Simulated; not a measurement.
## CaSi2 (P-3m1): electron–phonon coupling and resistivity

The plan: relax CaSi2 (P-3m1), check its phonons, and, if the lattice is stable, compute its Eliashberg function and ρ(T).

Method: DFT PBEsol, scalar-relativistic, plane waves, PAW; PAW set soft_1, in the first sound run; inputs show where later runs differ.

## (1) The structure

It takes space group P-3m1 (No. 164, trigonal). The conventional cell has a = 3.850 Å, b = 3.850 Å, c = 5.200 Å, α = 90.00°, β = 90.00°, γ = 120.00°. Nearest to Ca lie 6 Si at 3.04 Å. Si has 3 Si at 2.45 Å and 3 Ca at 3.04 Å nearest. Farther neighbours are not listed.

As a file:

```cif
data_structure
_symmetry_space_group_name_H-M 'P-3m1'
_symmetry_Int_Tables_number 164
_cell_length_a 3.8500
_cell_length_b 3.8500
_cell_length_c 5.2000
_cell_angle_alpha 90.000
_cell_angle_beta 90.000
_cell_angle_gamma 120.000
_cell_volume 66.75
loop_
_atom_site_label
_atom_site_type_symbol
_atom_site_symmetry_multiplicity
_atom_site_Wyckoff_symbol
_atom_site_fract_x
_atom_site_fract_y
_atom_site_fract_z
_atom_site_occupancy
Ca1 Ca 1 a 0.00000 0.00000 0.00000 1
Si1 Si 2 d 0.33333 0.66667 0.40000 1
```

## (2) Rough relaxation

Large forces or a large pressure at the start call for a first relaxation with loose thresholds.

input.yaml

```yaml
crystal:
  lattice:
    - [3.85, 0.0, 0.0]
    - [-1.925, 3.3341978046, 0.0]
    - [0.0, 0.0, 5.2]
  atoms:
    - { symbol: Ca, position: [0.0, 0.0, 0.0] }
    - { symbol: Si, position: [0.3333333333, 0.6666666667, 0.4] }
    - { symbol: Si, position: [0.6666666667, 0.3333333333, 0.6] }
kpoints:
  mp_grid: { grid: [6, 6, 4] }
hamiltonian:
  xc: pbesol
  pseudopotentials: { kind: paw, paw: { folder: soft_1 }, xc_functional: pbe }
scf:
  occupations: { method: gaussian, width: 0.1 }
output:
  forces: true
  stress: true
  eigenvalues: true
relax:
  adjacent_minimum: "off"
  f_tol: 0.05
  max_steps: 80
  cell: { stress_tol: 0.5 }
```

The run is started by

```
$ dft run input.yaml --threads 4 --pin off --max-ram 12288MiB --backend cpu --events-out ev --progress --plain --runs-dir out
```

Numbers of over 12 decimals in the logs are rounded to 6 here.

What it wrote:

```text
The last accepted step is kept in <dir> (removed where the run ends without a failure and the disk answers)
Engine: dft, aarch64-unknown-linux-gnu
Pseudopotentials: kind: paw
Pseudopotential: Ca, paw, valence charge 10, recommended cutoff 420 eV (normal), soft_1/Ca.paw
Pseudopotential: Si, paw, valence charge 4, recommended cutoff 420 eV (normal), soft_1/Si.paw
Functional definition: PBEsol
  exchange = pbesol_x
  correlation = pbesol_c
Crystal: 3 atoms, lattice volume = 66.751 Å³
Basis set: ecut = 420 eV, 1301 PW (Γ), exchange–correlation on 54×54×72 points (8 copies of the dense FFT grid, shifted against one another)
Bands: 13, of which v1, the nominal top of the filled ones, is band 9 counted from 1 (8 counted from 0)
Symmetry: 12 space group operations
Space group: P-3m1 (ITA 164), of the structure as read, at distance tolerance 4.1e-5 Å
k-points: 24 of 144
Non-local potential: Ca, projectors of the file, l = 0: 3, l = 1: 2, l = 2: 2
Non-local potential: Si, projectors of the file, l = 0: 2, l = 1: 2, l = 2: 1
PAW form: soft (Blöchl's): semilocal exchange-correlation on the pseudo side does not see the compensation charge
PAW frozen core: Ca, regenerated for the run's functional, and the local potential with it (the file was generated under x = pbe(κ = 0.804, μ = 0.219515), c = pbe(β = 0.066725))
PAW frozen core: Si, regenerated for the run's functional, and the local potential with it (the file was generated under x = pbe(κ = 0.804, μ = 0.219515), c = pbe(β = 0.066725))
PAW one-centre angular grid: Ca, 110 points (default); XC on 64 Gauss nodes
PAW one-centre angular grid: Si, 110 points (default); XC on 64 Gauss nodes
Initial density: superposition of atomic densities (chi_scale 0.1, normalization cell, long waves kept (reshape's long-wave potential 0.01 eV rms))
Initial wavefunctions: pseudopotential atomic-orbital guess
Functional: x = pbesol(κ = 0.804, μ = 0.123457), c = pbesol(β = 0.046)
SCF iter   1: F=—  HF=-3038.103086 eV  |F-HF|=—  |Δ(HF+E_count)|=         —  Δρ=3.04e-2  dr2=1.02e0  ethr=3.10e-3  ⟨swp⟩=7.5  Hψ=2293  notcnv=0
preconditioner: auto → none  [insulator: Δε(μ)=0.434 eV  Ē_g=6.144 eV  σ=0.100 eV  W_gap=0.53  n_scr=8 (ndim 8)  ℏωp=14.4 eV  f_vac=0.000  D(μ)=0.45/eV (n_scr^D=0)  ε∞_Penn≈6.5]
SCF iter   2: F=—  HF=-3037.867048 eV  |F-HF|=—  |Δ(HF+E_count)|=   2.36e-1  Δρ=1.56e-2  dr2=2.60e-1  ethr=3.10e-3  ⟨swp⟩=3.4  Hψ=884  notcnv=0  defer=1
SCF iter   3: F=—  HF=-3037.808193 eV  |F-HF|=—  |Δ(HF+E_count)|=   5.89e-2  Δρ=7.57e-3  dr2=3.02e-2  ethr=1.45e-3  ⟨swp⟩=3.1  Hψ=541  notcnv=0  defer=1
SCF iter   4: F=—  HF=-3037.805043 eV  |F-HF|=—  |Δ(HF+E_count)|=   3.15e-3  Δρ=1.75e-3  dr2=1.80e-3  ethr=1.68e-4  ⟨swp⟩=1.2  Hψ=510  notcnv=0  defer=1
SCF iter   5: F=—  HF=-3037.804911 eV  |F-HF|=—  |Δ(HF+E_count)|=   1.33e-4  Δρ=2.13e-4  dr2=2.44e-5  ethr=1.00e-5  ⟨swp⟩=2.7  Hψ=502  notcnv=0  defer=1
SCF iter   6: F=—  HF=-3037.804925 eV  |F-HF|=—  |Δ(HF+E_count)|=   1.48e-5  Δρ=3.05e-5  dr2=4.92e-7  ethr=1.36e-7  ⟨swp⟩=2.3  Hψ=413  notcnv=0  defer=1
SCF iter   7: F=-3037.804926 eV  HF=-3037.804926 eV  |F-HF|=2.24e-9  |Δ(HF+E_count)|=   3.08e-7  Δρ=3.47e-6  dr2=5.93e-9  ethr=5.56e-10  ⟨swp⟩=6.7  Hψ=1760  notcnv=0
SCF 1 converged in 7 iterations: F = -3037.804926 eV  dr2 = 5.93e-9
  greatest PAW one-centre occupation: 0.995 electrons in one spin orbital (limit 2), on the Ca atom at site 0 (counted from 0), in its partial waves of l = 0
relax step   1: F+E_penalty+E_count = -3037.80492570 eV  Δ(F+E_penalty+E_count) = +0.000e0 eV  max|allowed force component| = 8.475e-1 eV/Å  Δτ_max = 0.0000 Å  P = -3.030 GPa  Ω = 66.751 Å³  (7 SCF iters, dr2 threshold 1.00e-7 eV, accepted)
Crystal: 3 atoms, lattice volume = 65.036 Å³
Basis set: ecut = 420 eV, 1277 PW (Γ), exchange–correlation on 54×54×72 points (8 copies of the dense FFT grid, shifted against one another)
Initial density: handed on by an earlier stage of this run
Initial wavefunctions: those handed on with the density
iter 1 solved again at ethr=6.87e-5 eV; its pass at ethr=3.10e-3 eV (dr2=1.24e-2 eV) is discarded
SCF iter   1: F=—  HF=-3037.925672 eV  |F-HF|=—  |Δ(HF+E_count)|=         —  Δρ=3.50e-3  dr2=1.26e-2  ethr=6.87e-5  ⟨swp⟩=1.8  Hψ=2534  notcnv=0
preconditioner: auto → none  [metal: Δε(μ)=0.094 eV  Ē_g=6.789 eV  σ=0.100 eV  W_gap=0.43  n_scr=8 (ndim 8)  ℏωp=14.6 eV  f_vac=0.000  D(μ)=0.80/eV (n_scr^D=2)]
SCF iter   2: F=—  HF=-3037.923022 eV  |F-HF|=—  |Δ(HF+E_count)|=   2.65e-3  Δρ=1.74e-3  dr2=2.17e-3  ethr=6.87e-5  ⟨swp⟩=2.0  Hψ=495  notcnv=0
SCF iter   3: F=—  HF=-3037.922621 eV  |F-HF|=—  |Δ(HF+E_count)|=   4.01e-4  Δρ=8.15e-4  dr2=3.46e-4  ethr=1.21e-5  ⟨swp⟩=2.1  Hψ=405  notcnv=0
SCF iter   4: F=—  HF=-3037.922611 eV  |F-HF|=—  |Δ(HF+E_count)|=   9.78e-6  Δρ=3.59e-4  dr2=6.82e-5  ethr=1.92e-6  ⟨swp⟩=1.0  Hψ=313  notcnv=0
SCF iter   5: F=—  HF=-3037.922606 eV  |F-HF|=—  |Δ(HF+E_count)|=   5.44e-6  Δρ=7.95e-5  dr2=3.32e-6  ethr=3.79e-7  ⟨swp⟩=1.8  Hψ=387  notcnv=0
SCF iter   6: F=-3037.922606 eV  HF=-3037.922606 eV  |F-HF|=1.20e-8  |Δ(HF+E_count)|=   8.12e-8  Δρ=1.05e-5  dr2=3.78e-8  ethr=1.67e-9  ⟨swp⟩=4.0  Hψ=1482  notcnv=0
SCF 2 converged in 6 iterations: F = -3037.922606 eV  dr2 = 3.78e-8
relax step   2: F+E_penalty+E_count = -3037.92260559 eV  Δ(F+E_penalty+E_count) = -1.177e-1 eV  max|allowed force component| = 1.551e-1 eV/Å  Δτ_max = 0.0633 Å  P = -2.247 GPa  Ω = 65.036 Å³  energy of the carried Pulay correction = +1.895e-5 eV  (6 SCF iters, dr2 threshold 3.00e-7 eV, accepted)
Crystal: 3 atoms, lattice volume = 61.244 Å³
Basis set: ecut = 420 eV, 1193 PW (Γ), exchange–correlation on 54×54×72 points (8 copies of the dense FFT grid, shifted against one another)
iter 1 solved again at ethr=2.76e-5 eV; its pass at ethr=3.10e-3 eV (dr2=4.97e-3 eV) is discarded
SCF iter   1: F=—  HF=-3037.939160 eV  |F-HF|=—  |Δ(HF+E_count)|=         —  Δρ=1.90e-3  dr2=4.99e-3  ethr=2.76e-5  ⟨swp⟩=1.3  Hψ=2513  notcnv=0
preconditioner: auto → none  [insulator: Δε(μ)=0.160 eV  Ē_g=7.026 eV  σ=0.100 eV  W_gap=0.69  n_scr=8 (ndim 8)  ℏωp=15.0 eV  f_vac=0.000  D(μ)=1.00/eV (n_scr^D=2)  ε∞_Penn≈5.6]
SCF iter   2: F=—  HF=-3037.937730 eV  |F-HF|=—  |Δ(HF+E_count)|=   1.43e-3  Δρ=1.10e-3  dr2=9.68e-4  ethr=2.76e-5  ⟨swp⟩=2.8  Hψ=578  notcnv=0
SCF iter   3: F=—  HF=-3037.937468 eV  |F-HF|=—  |Δ(HF+E_count)|=   2.63e-4  Δρ=5.01e-4  dr2=1.11e-4  ethr=5.38e-6  ⟨swp⟩=2.0  Hψ=396  notcnv=0
SCF iter   4: F=—  HF=-3037.937440 eV  |F-HF|=—  |Δ(HF+E_count)|=   2.80e-5  Δρ=8.15e-5  dr2=3.02e-6  ethr=6.19e-7  ⟨swp⟩=2.0  Hψ=503  notcnv=0
SCF iter   5: F=-3037.937439 eV  HF=-3037.937439 eV  |F-HF|=2.40e-8  |Δ(HF+E_count)|=   4.34e-7  Δρ=1.45e-5  dr2=4.68e-8  ethr=1.67e-9  ⟨swp⟩=6.2  Hψ=1538  notcnv=0
SCF 3 converged in 5 iterations: F = -3037.937439 eV  dr2 = 4.68e-8
relax step   3: F+E_penalty+E_count = -3037.93743914 eV  Δ(F+E_penalty+E_count) = -1.483e-2 eV  max|allowed force component| = 1.165e-1 eV/Å  Δτ_max = 0.0045 Å  P = +1.455 GPa  Ω = 61.244 Å³  energy of the carried Pulay correction = +6.266e-5 eV  (5 SCF iters, dr2 threshold 3.00e-7 eV, accepted)
[...]
relax step   4: F+E_penalty+E_count = -3037.94625197 eV  Δ(F+E_penalty+E_count) = -8.813e-3 eV  max|allowed force component| = 8.332e-2 eV/Å  Δτ_max = 0.0105 Å  P = +0.073 GPa  Ω = 62.333 Å³  energy of the carried Pulay correction = +4.985e-5 eV  (5 SCF iters, dr2 threshold 3.00e-7 eV, accepted)
[...]
relax step   5: F+E_penalty+E_count = -3037.95303584 eV  Δ(F+E_penalty+E_count) = -6.784e-3 eV  max|allowed force component| = 8.272e-2 eV/Å  Δτ_max = 0.0148 Å  P = -0.407 GPa  Ω = 62.357 Å³  energy of the carried Pulay correction = +4.956e-5 eV  (5 SCF iters, dr2 threshold 3.00e-7 eV, accepted)
[...]
relax step   6: F+E_penalty+E_count = -3037.94043451 eV  Δ(F+E_penalty+E_count) = +1.260e-2 eV  max|allowed force component| = 8.047e-2 eV/Å  Δτ_max = 0.0531 Å  P = -0.872 GPa  Ω = 61.187 Å³  energy of the carried Pulay correction = +6.334e-5 eV  (5 SCF iters, dr2 threshold 3.00e-7 eV, rejected (line search))
[...]
relax step   7: F+E_penalty+E_count = -3037.95694446 eV  Δ(F+E_penalty+E_count) = -3.909e-3 eV  max|allowed force component| = 2.271e-2 eV/Å  Δτ_max = 0.0238 Å  P = +1.159 GPa  Ω = 60.510 Å³  energy of the carried Pulay correction = +7.142e-5 eV  (6 SCF iters, accepted)
[...]
relax step   8: F+E_penalty+E_count = -3037.93225910 eV  Δ(F+E_penalty+E_count) = +2.469e-2 eV  max|allowed force component| = 1.599e-1 eV/Å  Δτ_max = 0.0443 Å  P = -1.855 GPa  Ω = 62.219 Å³  energy of the carried Pulay correction = +5.118e-5 eV  (5 SCF iters, dr2 threshold 3.00e-7 eV, rejected (line search))
[...]
relax step   9: F+E_penalty+E_count = -3037.96045257 eV  Δ(F+E_penalty+E_count) = -3.508e-3 eV  max|allowed force component| = 3.484e-3 eV/Å  Δτ_max = 0.0002 Å  P = +0.046 GPa  Ω = 61.298 Å³  energy of the carried Pulay correction = +6.202e-5 eV  (6 SCF iters, accepted)
Basis set: ecut = 420 eV, 1191 PW (Γ), exchange–correlation on 54×54×64 points (8 copies of the dense FFT grid, shifted against one another)
Initial wavefunctions: pseudopotential atomic-orbital guess (no wavefunctions were taken with the density)
iter 1 solved again at ethr=2.04e-7 eV; its pass at ethr=3.10e-3 eV (dr2=3.66e-5 eV) is discarded
SCF iter   1: F=—  HF=-3037.960343 eV  |F-HF|=—  |Δ(HF+E_count)|=         —  Δρ=3.30e-5  dr2=6.62e-8  ethr=2.04e-7  ⟨swp⟩=3.3  Hψ=3145  notcnv=0
preconditioner: auto → none  [insulator: Δε(μ)=0.251 eV  Ē_g=7.163 eV  σ=0.100 eV  W_gap=0.92  n_scr=8 (ndim 8)  ℏωp=15.0 eV  f_vac=0.000  D(μ)=0.24/eV (n_scr^D=0)  ε∞_Penn≈5.4]
SCF iter   2: F=—  HF=-3037.960352 eV  |F-HF|=—  |Δ(HF+E_count)|=   9.05e-6  Δρ=1.63e-5  dr2=1.55e-8  ethr=3.68e-10  ⟨swp⟩=2.1  Hψ=507  notcnv=0
SCF iter   3: F=-3037.960352 eV  HF=-3037.960352 eV  |F-HF|=1.67e-10  |Δ(HF+E_count)|=   6.36e-8  Δρ=9.35e-7  dr2=4.92e-10  ethr=1.67e-11  ⟨swp⟩=3.9  Hψ=1513  notcnv=0
SCF 10 converged in 3 iterations: F = -3037.960352 eV  dr2 = 4.92e-10
relax step  10: F+E_penalty+E_count = -3037.96035194 eV  Δ(F+E_penalty+E_count) = +1.006e-4 eV  max|allowed force component| = 3.554e-3 eV/Å  Δτ_max = 0.0000 Å  P = +0.048 GPa  Ω = 61.298 Å³  stress off target by 1.34e-1 GPa  SCF on the basis re-selected at this cell (its energy is not comparable with the rows above)  (3 SCF iters)
basis re-selected at this cell: Δ(F+E_penalty+E_count) = +1.006e-4 eV, ΔP = +0.002 GPa vs the last step (what re-selecting the basis moved, of the pressure what is left beyond the Pulay correction that the steps carried, after the strain that the cell walked since its last selection, with what the two solves' SCF thresholds leave and, on support functions, any second-order correction that the steps lacked; it is no measure of the basis error at this ecutwfc). The dense FFT grid was sized anew with the basis: this SCF ran on 27×27×32 points, the steps before it on 27×27×36, so part of this shift can come from that change (see relax.cell in the input reference). [rest of the remark cut]
SCF converged after 3 iterations
Free energy (F): -3037.960352 eV
Harris-Foulkes:  -3037.960352 eV  (|F-HF|=1.67e-10)
Internal energy: -3037.959152 eV  (E = F + TS)
E sigma→0 (E₀):  -3037.959752 eV
Entropy (-TS):   -0.001199 eV (-0.400 meV/atom)
Fermi energy:    8.301976 eV
--- Per-component energies (eV) ---
  E_band       = -111.025126
  E_kinetic    = 337.005492
  E_local      = -781.368907  (includes V_loc(G=0)·N_el)
  E_nonlocal   = 136.688018
  E_hartree    = 263.525532
  E_xc         = -239.542319
  E_vxc        = -255.081412  (∫ρ·V_xc dr)
  E_paw        = -1838.926539  (= ΣΔE_a)
  E_vpaw       = -75.319520  (= ΣTr[D̂ρ^β])
  E_aug_tail   = 0.000070  (compensation charges beyond the density's cutoff)
  E_ewald      = -915.522416
  E_core_change = 0.181916  (= ΣΔE_core)
  E_smearing   = -0.001199  (= −TS)
  E_closure    = -0.000000  (closes the sum)
  Σ components = -3037.960352   (vs F -3037.960352, Δ=0.00e0)
--- Forces (eV/Å), atoms counted from 1 ---
  atom   1  Ca     0.00000000     0.00000000     0.00000000
  atom   2  Si    -0.00000000    -0.00000000    -0.00355368
  atom   3  Si     0.00000000     0.00000000     0.00355368
  max |Σ_I F_I| component: 9.25e-18 eV/Å
--- Stress (GPa, compression-positive) ---
        0.005077       0.000000      -0.000000
        0.000000       0.005077       0.000000
       -0.000000       0.000000       0.133790
  P = ⅓ Tr σ = 0.0480 GPa (0.480 kbar)
--- Band table (eV; the first three rows and the last of 24) ---
  k-point 0: bands = [... 5 lower, 4.7494, 6.4334, 6.4334, 6.7785, 9.1652, 10.2330, 10.2330, 11.7933]
  k-point 1: bands = [... 5 lower, 3.3355, 6.6037, 6.6037, 8.5940, 9.3882, 9.4511, 9.4511, 11.3449]
  k-point 2: bands = [... 5 lower, 2.4596, 6.8130, 6.8130, 8.9788, 8.9788, 9.5008, 10.7048, 10.7048]
  k-point 23: bands = [... 5 lower, -0.0160, 3.4202, 5.8141, 5.8141, 9.4190, 11.8477, 11.8477, 12.7545]
--- Relaxed structure (9 steps of the walk, 7 accepted, 1 SCFs on fresh bases) ---
  F+E_penalty+E_count = -3037.96035194 eV   max|allowed force component| = 3.554e-3 eV/Å   (the final SCF, on the basis selected at the relaxed cell)
  cell:  # Å, volume = 61.2979 Å³
    - [3.912973, 0.0, 0]
    - [-1.956486, 3.388734, 0]
    - [0, 0, 4.622762]
  atoms:
    - { symbol: Ca, position: [0, 0, 5.560011140951304e-19] }
    - { symbol: Si, position: [0.333333, 0.666667, 0.422532] }
    - { symbol: Si, position: [0.666667, 0.333333, 0.577468] }
```

It took 4.6 s on 4 threads of Arm Neoverse V1, shared host; peak memory 0.32 GiB; 15 s of CPU time.

Relaxation path:

| step | energy less that of the first step (eV) | largest force component (eV/Å) | pressure (GPa) | volume (Å³) |
| --- | --- | --- | --- | --- |
| 1 | 0.0000 | 0.8475 | -3.03 | 66.75 |
| 2 | -0.1177 | 0.1551 | -2.25 | 65.04 |
| 3 | -0.1325 | 0.1165 | 1.45 | 61.24 |
| 4 | -0.1413 | 0.0833 | 0.07 | 62.33 |
| 5 | -0.1481 | 0.0827 | -0.41 | 62.36 |
| 6 | -0.1355 | 0.0805 | -0.87 | 61.19 |
| 7 | -0.1520 | 0.0227 | 1.16 | 60.51 |
| 8 | -0.1273 | 0.1599 | -1.85 | 62.22 |
| 9 | -0.1555 | 0.0035 | 0.05 | 61.30 |
| 10* | -0.1554 | 0.0036 | 0.05 | 61.30 |

Relaxation steps marked * repeat the geometry before them on a plane-wave basis chosen anew for their cell, so energy and pressure can jump there. Relaxation steps 6, 8 were tried and not accepted.

The run keeps the 12 symmetry operations that it works with, so distortions that break them were not tested.

| conventional cell, symmetrised | before | after | change |
| --- | --- | --- | --- |
| a (Å) | 3.850 | 3.913 | +1.6 % |
| b (Å) | 3.850 | 3.913 | +1.6 % |
| c (Å) | 5.200 | 4.623 | -11.1 % |
| volume (Å³/atom) | 22.25 | 20.43 | -8.2 % |

The atoms that moved most (Å, as changes of fractional coordinates times the final cell):

| atom | dx | dy | dz | length |
| --- | --- | --- | --- | --- |
| Si2 | 0.000 | 0.000 | 0.104 | 0.104 |
| Si3 | 0.000 | 0.000 | -0.104 | 0.104 |

The relaxed structure:

```
Ca Si
1.0
     3.91297    0.00000    0.00000
    -1.95649    3.38873    0.00000
     0.00000    0.00000    4.62276
Ca Si
1 2
Direct
  0.00000 0.00000 0.00000
  0.33333 0.66667 0.42253
  0.66667 0.33333 0.57747
```

This step gave:

```
pressure          : 0.04798 GPa
volume per atom   : 20.43 Å³/atom
metallic on mesh  : yes
gap on the k-mesh : 0 eV
```

The largest force is now 0.0036 eV/Å and the largest stress component 0.13 GPa.

[end of part 1 of 4]

[Logs are printed without paths, hosts, clocks, repeated set-up lines and the standing remarks that a program may print on its own settings, such as how far it seeks lower states.]

[Hosts, paths, dates, database ids (printed as entryN), source tags and the programs' standing remarks are cut or masked in the printed files.]
